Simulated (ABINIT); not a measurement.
A series of runs on Al2O3 (Corundum).

It takes space group R-3c (No. 167, trigonal). Conventional cell: a = 4.760 Å, b = 4.760 Å, c = 12.996 Å, α = 90.00°, β = 90.00°, γ = 120.00°. Al has 6 O at 1.85 to 1.97 Å nearest. Nearest to O lie 4 Al at 1.85 to 1.97 Å. Farther neighbours and most contacts between anions are not listed.

```
Al O
1.0
     2.38025    1.37424    4.33187
    -2.38025    1.37424    4.33187
     0.00000   -2.74848    4.33187
Al O
4 6
Direct
  0.35216 0.35216 0.35216
  0.14784 0.14784 0.14784
  0.64784 0.64784 0.64784
  0.85216 0.85216 0.85216
  0.55668 0.94332 0.25000
  0.25000 0.55668 0.94332
  0.94332 0.25000 0.55668
  0.44332 0.05668 0.75000
  0.75000 0.44332 0.05668
  0.05668 0.75000 0.44332
```

The cell and positions come from the Crystallography Open Database and are kept as given unless a step says otherwise.

G0W0 on PBE (4×4×4 mesh, Godby-Needs plasmon pole), bands and screening cutoff raised together. Program: ABINIT 10.8.3.

```tsv
run	1000 / bands	G0W0 gap (eV)
414 bands, screening to 201.4 eV	2.415	8.603
293 bands, screening to 157 eV	3.413	8.530
205 bands, screening to 120.8 eV	4.878	8.457
101 bands, screening to 68.6 eV	9.901	8.322
72 bands, screening to 50.3 eV	13.89	8.435
```

Fit the values against 1000 / bands by a straight line and predict the withheld run, 141 bands, screening to 90.6 eV (1000 / bands = 7.092). How good is the prediction?

Least squares: the means are x = 6.899 and y = 8.469 eV; Σ(x − x̄)(y − ȳ) = -1.468 and Σ(x − x̄)² = 94.21, so the slope is -0.01558.

G0W0: 8.577 −0.01558 x eV, with an r.m.s. residual of 0.066 eV. It predicts 8.466 eV; the run gave 8.309 eV, a miss of −0.157 eV, 53 % of the range of the series. The form is too simple for this series: the cheapest rung is not yet where the law holds.

With all rows in place the slope between neighbours lies between -0.07318 and +0.02834, so the series is no line and its intercept is not to be trusted.

Limits: not at the basis limit.

Measured cost of this study's runs, whether or not they are used above (ABINIT, PBE, Al2O3, 10 atoms, cutoff 36 Ha), all on 4 MPI ranks of Arm Neoverse V1, shared host:

| run | k-mesh | bands | screening cutoff | frequencies | wall time |
| --- | --- | --- | --- | --- | --- |
| SCF | 6×6×6 | – | – | – | 85 s |
| states at fixed density | 4×4×4 | 454 | – | – | 15 min |
| screening | 4×4×4 | 72 | 1.9 Ha | plasmon pole | 1.9 min |
| G0W0 self-energy | 4×4×4 | 72 | 1.9 Ha | plasmon pole | 12 s |
| screening | 4×4×4 | 101 | 2.5 Ha | plasmon pole | 3.3 min |
| G0W0 self-energy | 4×4×4 | 101 | 2.5 Ha | plasmon pole | 19 s |
| screening | 4×4×4 | 141 | 3.3 Ha | plasmon pole | 5.1 min |
| G0W0 self-energy | 4×4×4 | 141 | 3.3 Ha | plasmon pole | 30 s |
| screening | 4×4×4 | 205 | 4.4 Ha | plasmon pole | 8.5 min |
| G0W0 self-energy | 4×4×4 | 205 | 4.4 Ha | plasmon pole | 77 s |
| screening | 4×4×4 | 293 | 5.8 Ha | plasmon pole | 18 min |
| G0W0 self-energy | 4×4×4 | 293 | 5.8 Ha | plasmon pole | 3.2 min |
| screening | 4×4×4 | 414 | 7.4 Ha | plasmon pole | 34 min |
| G0W0 self-energy | 4×4×4 | 414 | 7.4 Ha | plasmon pole | 8.5 min |

Each time is that of one step. Some steps read the files of earlier runs, which need not all be listed here.

[Paths, hosts, dates, memory and timing lines, banners, echoed tables and standing remarks are left out of the program output.]

[Logs are printed without paths, hosts, clocks, repeated set-up lines and the standing remarks that a program may print on its own settings, such as how far it seeks lower states.]

[Runs of the session that timed out or met a known fault of the program may be left out.]

[Hosts, paths, dates, database ids (printed as entryN), source tags and the programs' standing remarks are cut or masked in the printed files.]

[G0W0 gaps are taken among the corrected bands and points alone; a level outside them can change the order at an edge.]

[Where the unnamed code stands beside ABINIT at settings called matched, ABINIT's density can come from a denser mesh and the files from another edition; pairs whose starting gaps differed by over 0.03 eV were left out, so agreement reads better than it is.]
